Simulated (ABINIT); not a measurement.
# WN2 (P-6m2): G0W0 in ABINIT against the wavefunction cutoff in GW

How does the gap of WN2 (P-6m2) converge in the wavefunction cutoff in GW?

Main program and level: ABINIT 10.8.3; LDA and many-body steps on it, plane waves.

### Step 1. The starting structure

The structure is hexagonal, space group P-6m2 (No. 187). Conventional cell: a = 2.916 Å, b = 2.916 Å, c = 3.901 Å, α = 90.00°, β = 90.00°, γ = 120.00°. Nearest to W lie 6 N at 2.09 Å. Nearest to N lie 1 N at 1.42 Å and 3 W at 2.09 Å. Farther neighbours and most contacts between anions are not listed.

The cell and positions are those that the Materials Project relaxed with its own functionals (PBE, PBE+U or r2SCAN), kept fixed. Spin-orbit coupling is left out unless a step names it.

### Step 2. Screening, 3×3×4 mesh, 23 bands, screening to 106.1 eV

This step: ABINIT 10.8.3; RPA screening on LDA, plane waves, norm-conserving pseudopotentials.

The RPA dielectric matrix is built and inverted for each q.

run.abi

```
acell 3*1.0 Angstrom
rprim 
  2.916411721865 -0.000000000017 0.000000000000
  -1.458205860918 2.525686639039 0.000000000000
  0.000000000000 0.000000000000 3.901108730000
ntypat 2
znucl 74 7
natom 3
typat 1 2 2
xred 
  0.666666666667 0.333333333333 0.500000000000
  0.000000000000 -0.000000000000 0.818249040000
  0.000000000000 -0.000000000000 0.181750960000
pp_dirpath "pseudos"
pseudos "W.upf, N.upf"
ecut 36
ngkpt 3 3 4
nshiftk 1
shiftk 0 0 0
kptopt 1
chksymbreak 0
istwfk *1
occopt 1
irdwfk 1
optdriver 3
nband 23
ecuteps 3.9
inclvkb 2
awtr 1
symchi 1
ecutwfn 10.8
indata_prefix "in"
outdata_prefix "out"
tmpdata_prefix "tmp"
```

Run with:

```bash
OMP_NUM_THREADS=1 mpirun -n 4 abinit run.abi > log
```

The log of the run:

```text
.Version 10.8.3 of ABINIT. v10.8.2 released Aug 2026.

 Symmetries : space group P-6 m 2 (#187); Bravais hP (primitive hexag.)
[... echo of the input left out ...]
== DATASET  1 ==================================================================
-   mpi_nproc: 4, omp_nthreads: 1 (-1 if OMP is not activated)

--- !DatasetInfo
iteration_state: {dtset: 1, }
dimensions: {natom: 3, nkpt: 9, mband: 23, nsppol: 1, nspinor: 1, nspden: 1, mpw: 333, }
cutoff_energies: {ecut:  10.8, pawecutdg:  -1.0, }
electrons: {nelect:   2.40000000E+01, charge:   0.00000000E+00, occopt:   1.00000000E+00, tsmear:   1.00000000E-02, }

 SCREENING: Calculation of the susceptibility and dielectric matrices

 Based on a program developped by R.W. Godby, V. Olevano, G. Onida, and L. Reining.
 Incorporated in ABINIT by V. Olevano, G.-M. Rignanese, and M. Torrent.
.Using double precision arithmetic ; gwpc =  8

[... cell and pseudopotentials left out ...]
--------------------------------------------------------------------------------

 ==== K-mesh for the wavefunctions ====
 Number of points in the irreducible wedge :     9
[... list of points left out ...]
 Together with 12 symmetry operations and time-reversal symmetry
 yields    36 points in the full Brillouin Zone.

 ==== Q-mesh for the screening function ====
 Number of points in the irreducible wedge :     9
[... list of points left out ...]
 Together with 12 symmetry operations and time-reversal symmetry
 yields    36 points in the full Brillouin Zone.

 setmesh: FFT mesh size selected  =    12x   12x   18
          total number of points  =         2592

 vcoul_init : cutoff-mode = AUXILIARY_FUNCTION
 q-points for optical limit:   1
     1)      0.000010    0.000020    0.000030

- screening: taking advantage of time-reversal symmetry
- Maximum band index for partially occupied states nbvw = 12
- Remaining bands to be divided among processors   nbcw = 11
- Number of bands treated by each node ~2

 Number of electrons calculated from density =   23.9031; Expected =   24.0000
 average of density, n =  0.123265
 r_s =    1.2465
 omega_plasma =   33.8670 [eV]

 calculating chi0 at frequencies [eV] :
  1    0.000000E+00    0.000000E+00
  2    0.000000E+00    3.386697E+01

--------------------------------------------------------------------------------
  q-point number  1        q = ( 0.000000, 0.000000, 0.000000) [r.l.u.]
--------------------------------------------------------------------------------
[... chi0 elements left out ...]
 For q-point:  0.000010 0.000020 0.000030
  dielectric constant =  17.1801
  dielectric constant without local fields =  18.4776

  Average fulfillment of the sum rule on Im[epsilon] for q-point    1 :     25.63  [%]
[... wings left out ...]
  q-point number  2        q = ( 0.333333, 0.000000, 0.000000) [r.l.u.]
--------------------------------------------------------------------------------
[... chi0 elements left out ...]
  Average fulfillment of the sum rule on Im[epsilon] for q-point    2 :     43.25  [%]

 [... 7 further q-points ...]
```

Elapsed: 2.6 s, on 4 MPI ranks of Arm Neoverse V1, shared host; peak memory 0.07 GiB; 10 s of CPU time.

Numbers from this step:

* ε∞ with local fields, on this mesh, along the program's q direction: 17.18
* the same without local fields: 18.48
* plasma frequency: 33.87 eV
* plane waves in the screening matrix: 73

Local fields lower ε∞ by 7 %. On a Γ-centred mesh this coarse the value itself is usually too large, while a short band sum pulls it down.

### Step 3. 10.8 Ha

This step: G0W0 on LDA, plane waves, norm-conserving pseudopotentials.

run.abi, as its differences from that of step 2:

```diff
@@ -24,8 +24,19 @@
 irdwfk 1
-optdriver 3
+optdriver 4
 nband 23
+gwcalctyp 0
+ecutsigx 10.8
+symsigma 1
+nkptgw 3
+kptgw 
+  0.3333333333 0.3333333333 0.5000000000
+  0.3333333333 0.3333333333 0.0000000000
+  0.0000000000 0.0000000000 0.0000000000
+bdgw 
+  11 14
+  11 14
+  10 14
 ecuteps 3.9
-inclvkb 2
-awtr 1
-symchi 1
+irdscr 1
+ppmodel 1
 ecutwfn 10.8
```

The log of the run:

```text
.Version 10.8.3 of ABINIT. v10.8.2 released Aug 2026.

 Symmetries : space group P-6 m 2 (#187); Bravais hP (primitive hexag.)
[... echo of the input left out ...]
== DATASET  1 ==================================================================
-   mpi_nproc: 4, omp_nthreads: 1 (-1 if OMP is not activated)

--- !DatasetInfo
iteration_state: {dtset: 1, }
dimensions: {natom: 3, nkpt: 9, mband: 23, nsppol: 1, nspinor: 1, nspden: 1, mpw: 333, }
cutoff_energies: {ecut:  10.8, pawecutdg:  -1.0, }
electrons: {nelect:   2.40000000E+01, charge:   0.00000000E+00, occopt:   1.00000000E+00, tsmear:   1.00000000E-02, }

 SIGMA: Calculation of the GW corrections

 Based on a program developped by R.W. Godby, V. Olevano, G. Onida, and L. Reining.
 Incorporated in ABINIT by V. Olevano, G.-M. Rignanese, and M. Torrent.
.Using double precision arithmetic ; gwpc =  8

[... cell and pseudopotentials left out ...]
--------------------------------------------------------------------------------

 ==== K-mesh for the wavefunctions ====
 Number of points in the irreducible wedge :     9
[... list of points left out ...]
 Together with 12 symmetry operations and time-reversal symmetry
 yields    36 points in the full Brillouin Zone.

 ==== Q-mesh for screening function ====
 Number of points in the irreducible wedge :     9
[... list of points left out ...]
 Together with 12 symmetry operations and time-reversal symmetry
 yields    36 points in the full Brillouin Zone.

 vcoul_init : cutoff-mode = AUXILIARY_FUNCTION
 q-points for optical limit:   1
     1)      0.000010    0.000020    0.000030
 setmesh: FFT mesh size selected  =    15x   15x   24
          total number of points  =         5400

 Number of electrons calculated from density =   23.9031; Expected =   24.0000
 average of density, n =  0.123265
 r_s =    1.2465
 omega_plasma =   33.8670 [eV]

 === KS Band Gaps ===
  >>>> For spin  1
   Minimum direct gap =   1.6519 [eV], located at k-point      :   0.3333  0.3333  0.5000
   Fundamental gap    =   1.2604 [eV], Top of valence bands at :   0.3333  0.3333  0.5000
                                       Bottom of conduction at :   0.3333  0.3333  0.0000
 SIGMA fundamental parameters:
 PLASMON POLE MODEL  1
 number of plane-waves for SigmaX                  317
 number of plane-waves for SigmaC and W             73
 number of plane-waves for wavefunctions           317
 number of bands                                    23
 number of independent spin polarizations            1
 number of spinorial components                      1
 number of k-points in IBZ                           9
 number of q-points in IBZ                           9
 number of symmetry operations                      12
 number of k-points in BZ                           36
 number of q-points in BZ                           36
 number of frequencies for dSigma/dE                 9
 frequency step for dSigma/dE [eV]                0.25
 number of omega for Sigma on real axis              0
 max omega for Sigma on real axis  [eV]           0.00
 zcut for avoiding poles [eV]                     0.10

 EPSILON^-1 parameters (SCR file):
 dimension of the eps^-1 matrix on file             73
 dimension of the eps^-1 matrix used                73
 number of plane-waves for wavefunctions           317
 number of bands                                    23
 number of q-points in IBZ                           9
 number of frequencies                               2
 number of real frequencies                          1
 number of imag frequencies                          1

 matrix elements of self-energy operator (all in [eV])

 Perturbative Calculation

--- !SelfEnergy_ee
iteration_state: {dtset: 1, }
kpoint     : [   0.333,    0.333,    0.500, ]
spin       : 1
KS_gap     :    1.652
QP_gap     :    2.008
Delta_QP_KS:    0.356
data: !SigmaeeData |
     Band     E0 <VxcDFT>   SigX SigC(E0)      Z dSigC/dE  Sig(E)    E-E0       E
       11  10.580 -15.156 -17.680   3.628   0.804  -0.243 -14.268   0.888  11.468
       12  14.224 -17.738 -18.324   2.499   0.811  -0.233 -16.186   1.551  15.775
       13  15.875 -17.636 -12.049  -3.247   0.815  -0.227 -15.729   1.907  17.783
       14  16.050 -17.500 -12.252  -2.612   0.818  -0.223 -15.344   2.156  18.206

--- !SelfEnergy_ee
iteration_state: {dtset: 1, }
kpoint     : [   0.333,    0.333,    0.000, ]
spin       : 1
KS_gap     :    2.046
QP_gap     :    2.865
Delta_QP_KS:    0.819
data: !SigmaeeData |
     Band     E0 <VxcDFT>   SigX SigC(E0)      Z dSigC/dE  Sig(E)    E-E0       E
       11  12.821 -16.280 -17.001   2.438   0.816  -0.226 -14.879   1.401  14.222
       12  13.438 -17.404 -19.804   3.974   0.805  -0.242 -16.137   1.266  14.705
[...]
--- !SelfEnergy_ee
iteration_state: {dtset: 1, }
kpoint     : [   0.000,    0.000,    0.000, ]
spin       : 1
KS_gap     :    2.511
QP_gap     :    3.141
Delta_QP_KS:    0.630
data: !SigmaeeData |
     Band     E0 <VxcDFT>   SigX SigC(E0)      Z dSigC/dE  Sig(E)    E-E0       E
[...]
12  13.045 -16.431 -16.982   2.402   0.819  -0.222 -14.916   1.515  14.560
       13  15.556 -17.384 -12.333  -2.426   0.817  -0.224 -15.239   2.145  17.701
       14  15.556 -17.384 -12.333  -2.426   0.817  -0.224 -15.239   2.145  17.701

== END DATASET(S) ==============================================================
================================================================================

 -outvars: echo values of variables after computation  --------
           etotal      0.0000000000E+00
            nband          23
             nkpt           9
          spgroup         187
 [... the other variables as echoed above ...]

 Calculation completed.
```

Elapsed: 2.4 s, on 4 MPI ranks; peak memory 0.07 GiB.

Numbers from this step:

| Quantity | Value |
| --- | --- |
| G0W0 gap on the points computed | 1.794 eV |
| starting gap on the mesh | 1.260 eV |
| k of the valence top | 0.3333, 0.3333, 0.5 |
| k of the conduction bottom | 0.3333, 0.3333, 0 |
| Z at the valence top | 0.811 |
| Z at the conduction bottom | 0.819 |
| least direct G0W0 gap on the computed points | 2.008 eV |

### Step 4. Screening, 3×3×4 mesh, 23 bands, screening to 106.1 eV

This step: RPA screening on LDA, plane waves, norm-conserving pseudopotentials.

run.abi, as its differences from that of step 3:

```diff
@@ -24,20 +24,9 @@
 irdwfk 1
-optdriver 4
+optdriver 3
 nband 23
-gwcalctyp 0
-ecutsigx 10.8
-symsigma 1
-nkptgw 3
-kptgw 
-  0.3333333333 0.3333333333 0.5000000000
-  0.3333333333 0.3333333333 0.0000000000
-  0.0000000000 0.0000000000 0.0000000000
-bdgw 
-  11 14
-  11 14
-  10 14
 ecuteps 3.9
-irdscr 1
-ppmodel 1
-ecutwfn 10.8
+inclvkb 2
+awtr 1
+symchi 1
+ecutwfn 18
 indata_prefix "in"
```

The log of the run:

```text
.Version 10.8.3 of ABINIT. v10.8.2 released Aug 2026.

 Symmetries : space group P-6 m 2 (#187); Bravais hP (primitive hexag.)
[... echo of the input left out ...]
== DATASET  1 ==================================================================
-   mpi_nproc: 4, omp_nthreads: 1 (-1 if OMP is not activated)

--- !DatasetInfo
iteration_state: {dtset: 1, }
dimensions: {natom: 3, nkpt: 9, mband: 23, nsppol: 1, nspinor: 1, nspden: 1, mpw: 714, }
cutoff_energies: {ecut:  18.0, pawecutdg:  -1.0, }
electrons: {nelect:   2.40000000E+01, charge:   0.00000000E+00, occopt:   1.00000000E+00, tsmear:   1.00000000E-02, }

 SCREENING: Calculation of the susceptibility and dielectric matrices

 Based on a program developped by R.W. Godby, V. Olevano, G. Onida, and L. Reining.
 Incorporated in ABINIT by V. Olevano, G.-M. Rignanese, and M. Torrent.
.Using double precision arithmetic ; gwpc =  8

[... cell and pseudopotentials left out ...]
--------------------------------------------------------------------------------

 ==== K-mesh for the wavefunctions ====
 Number of points in the irreducible wedge :     9
[... list of points left out ...]
 Together with 12 symmetry operations and time-reversal symmetry
 yields    36 points in the full Brillouin Zone.

 ==== Q-mesh for the screening function ====
 Number of points in the irreducible wedge :     9
[... list of points left out ...]
 Together with 12 symmetry operations and time-reversal symmetry
 yields    36 points in the full Brillouin Zone.

 setmesh: FFT mesh size selected  =    15x   15x   24
          total number of points  =         5400

 vcoul_init : cutoff-mode = AUXILIARY_FUNCTION
 q-points for optical limit:   1
     1)      0.000010    0.000020    0.000030

- screening: taking advantage of time-reversal symmetry
- Maximum band index for partially occupied states nbvw = 12
- Remaining bands to be divided among processors   nbcw = 11
- Number of bands treated by each node ~2

 Number of electrons calculated from density =   23.9881; Expected =   24.0000
 average of density, n =  0.123704
 r_s =    1.2450
 omega_plasma =   33.9271 [eV]

 calculating chi0 at frequencies [eV] :
  1    0.000000E+00    0.000000E+00
  2    0.000000E+00    3.392710E+01

--------------------------------------------------------------------------------
  q-point number  1        q = ( 0.000000, 0.000000, 0.000000) [r.l.u.]
--------------------------------------------------------------------------------
[... chi0 elements left out ...]
 For q-point:  0.000010 0.000020 0.000030
  dielectric constant =  17.1026
  dielectric constant without local fields =  18.4229

  Average fulfillment of the sum rule on Im[epsilon] for q-point    1 :     25.85  [%]
[... wings left out ...]
  q-point number  2        q = ( 0.333333, 0.000000, 0.000000) [r.l.u.]
--------------------------------------------------------------------------------
[... chi0 elements left out ...]
  Average fulfillment of the sum rule on Im[epsilon] for q-point    2 :     43.48  [%]

 [... 7 further q-points ...]
```

The job ended after 2.9 s (4 MPI ranks; peak memory 0.08 GiB; 11 s of CPU time).

This step gave:

| Property | Result |
| --- | --- |
| ε∞ with local fields, on this mesh, along the program's q direction | 17.10 |
| the same without local fields | 18.42 |
| plasma frequency | 33.93 eV |
| plane waves in the screening matrix | 73 |

### Step 5. 18 Ha

The self-energy is evaluated for the states that the input lists, and the levels follow from it, in one-shot runs by the linearised quasiparticle equation.

This step: G0W0 on LDA, plane waves, norm-conserving pseudopotentials.

run.abi, as its differences from that of step 4:

```diff
@@ -24,8 +24,19 @@
 irdwfk 1
-optdriver 3
+optdriver 4
 nband 23
+gwcalctyp 0
+ecutsigx 18
+symsigma 1
+nkptgw 3
+kptgw 
+  0.3333333333 0.3333333333 0.5000000000
+  0.3333333333 0.3333333333 0.0000000000
+  0.0000000000 0.0000000000 0.0000000000
+bdgw 
+  11 14
+  11 14
+  10 14
 ecuteps 3.9
-inclvkb 2
-awtr 1
-symchi 1
+irdscr 1
+ppmodel 1
 ecutwfn 18
```

The log of the run:

```text
.Version 10.8.3 of ABINIT. v10.8.2 released Aug 2026.

 Symmetries : space group P-6 m 2 (#187); Bravais hP (primitive hexag.)
[... echo of the input left out ...]
== DATASET  1 ==================================================================
-   mpi_nproc: 4, omp_nthreads: 1 (-1 if OMP is not activated)

--- !DatasetInfo
iteration_state: {dtset: 1, }
dimensions: {natom: 3, nkpt: 9, mband: 23, nsppol: 1, nspinor: 1, nspden: 1, mpw: 714, }
cutoff_energies: {ecut:  18.0, pawecutdg:  -1.0, }
electrons: {nelect:   2.40000000E+01, charge:   0.00000000E+00, occopt:   1.00000000E+00, tsmear:   1.00000000E-02, }

 SIGMA: Calculation of the GW corrections

 Based on a program developped by R.W. Godby, V. Olevano, G. Onida, and L. Reining.
 Incorporated in ABINIT by V. Olevano, G.-M. Rignanese, and M. Torrent.
.Using double precision arithmetic ; gwpc =  8

[... cell and pseudopotentials left out ...]
--------------------------------------------------------------------------------

 ==== K-mesh for the wavefunctions ====
 Number of points in the irreducible wedge :     9
[... list of points left out ...]
 Together with 12 symmetry operations and time-reversal symmetry
 yields    36 points in the full Brillouin Zone.

 ==== Q-mesh for screening function ====
 Number of points in the irreducible wedge :     9
[... list of points left out ...]
 Together with 12 symmetry operations and time-reversal symmetry
 yields    36 points in the full Brillouin Zone.

 vcoul_init : cutoff-mode = AUXILIARY_FUNCTION
 q-points for optical limit:   1
     1)      0.000010    0.000020    0.000030
 setmesh: FFT mesh size selected  =    20x   20x   30
          total number of points  =        12000

 Number of electrons calculated from density =   23.9881; Expected =   24.0000
[...]
number of plane-waves for wavefunctions           711
 number of bands                                    23
 number of q-points in IBZ                           9
 number of frequencies                               2
 number of real frequencies                          1
 number of imag frequencies                          1

 matrix elements of self-energy operator (all in [eV])

 Perturbative Calculation

--- !SelfEnergy_ee
iteration_state: {dtset: 1, }
kpoint     : [   0.333,    0.333,    0.500, ]
spin       : 1
KS_gap     :    1.652
QP_gap     :    2.037
Delta_QP_KS:    0.385
data: !SigmaeeData |
     Band     E0 <VxcDFT>   SigX SigC(E0)      Z dSigC/dE  Sig(E)    E-E0       E
       11  10.580 -15.254 -17.916   3.657   0.810  -0.235 -14.449   0.805  11.385
       12  14.224 -17.972 -18.735   2.520   0.808  -0.237 -16.552   1.420  15.643
       13  15.875 -17.767 -12.279  -3.270   0.814  -0.228 -15.962   1.805  17.680
[...]
--- !SelfEnergy_ee
iteration_state: {dtset: 1, }
kpoint     : [   0.333,    0.333,    0.000, ]
spin       : 1
KS_gap     :    2.046
QP_gap     :    2.848
Delta_QP_KS:    0.802
data: !SigmaeeData |
     Band     E0 <VxcDFT>   SigX SigC(E0)      Z dSigC/dE  Sig(E)    E-E0       E
[...]
--- !SelfEnergy_ee
iteration_state: {dtset: 1, }
kpoint     : [   0.000,    0.000,    0.000, ]
spin       : 1
KS_gap     :    2.511
QP_gap     :    3.109
Delta_QP_KS:    0.598
data: !SigmaeeData |
     Band     E0 <VxcDFT>   SigX SigC(E0)      Z dSigC/dE  Sig(E)    E-E0       E
[...]
13  15.556 -17.582 -12.681  -2.435   0.815  -0.227 -15.573   2.009  17.565
       14  15.556 -17.582 -12.681  -2.435   0.815  -0.227 -15.573   2.009  17.565

== END DATASET(S) ==============================================================
================================================================================

 -outvars: echo values of variables after computation  --------
           etotal      0.0000000000E+00
            nband          23
             nkpt           9
          spgroup         187
 [... the other variables as echoed above ...]

 Calculation completed.
```

Wall time 2.5 s (4 MPI ranks); peak memory 0.08 GiB; 9.9 s of CPU time.

Numbers from this step:

```yaml
g0w0_gap_on_the_points_computed: 1.800 eV
starting_gap_on_the_mesh: 1.260 eV
k_of_the_valence_top: 0.3333, 0.3333, 0.5
k_of_the_conduction_bottom: 0.3333, 0.3333, 0
z_at_the_valence_top: 0.808
z_at_the_conduction_bottom: 0.818
least_direct_g0w0_gap_on_the_computed_points: 2.037 eV
```

The gap on the mesh goes from 1.26 eV to 1.80 eV, a correction of +0.54 eV.

[end of part 1 of 2]

[Paths, hosts, dates, memory and timing lines, banners, echoed tables and standing remarks are left out of the program output.]

[Logs are printed without paths, hosts, clocks, repeated set-up lines and the standing remarks that a program may print on its own settings, such as how far it seeks lower states.]

[Runs of the session that timed out or met a known fault of the program may be left out.]

[Hosts, paths, dates, database ids (printed as entryN), source tags and the programs' standing remarks are cut or masked in the printed files.]

[G0W0 gaps are taken among the corrected bands and points alone; a level outside them can change the order at an edge.]

[Where the unnamed code stands beside ABINIT at settings called matched, ABINIT's density can come from a denser mesh and the files from another edition; pairs whose starting gaps differed by over 0.03 eV were left out, so agreement reads better than it is.]
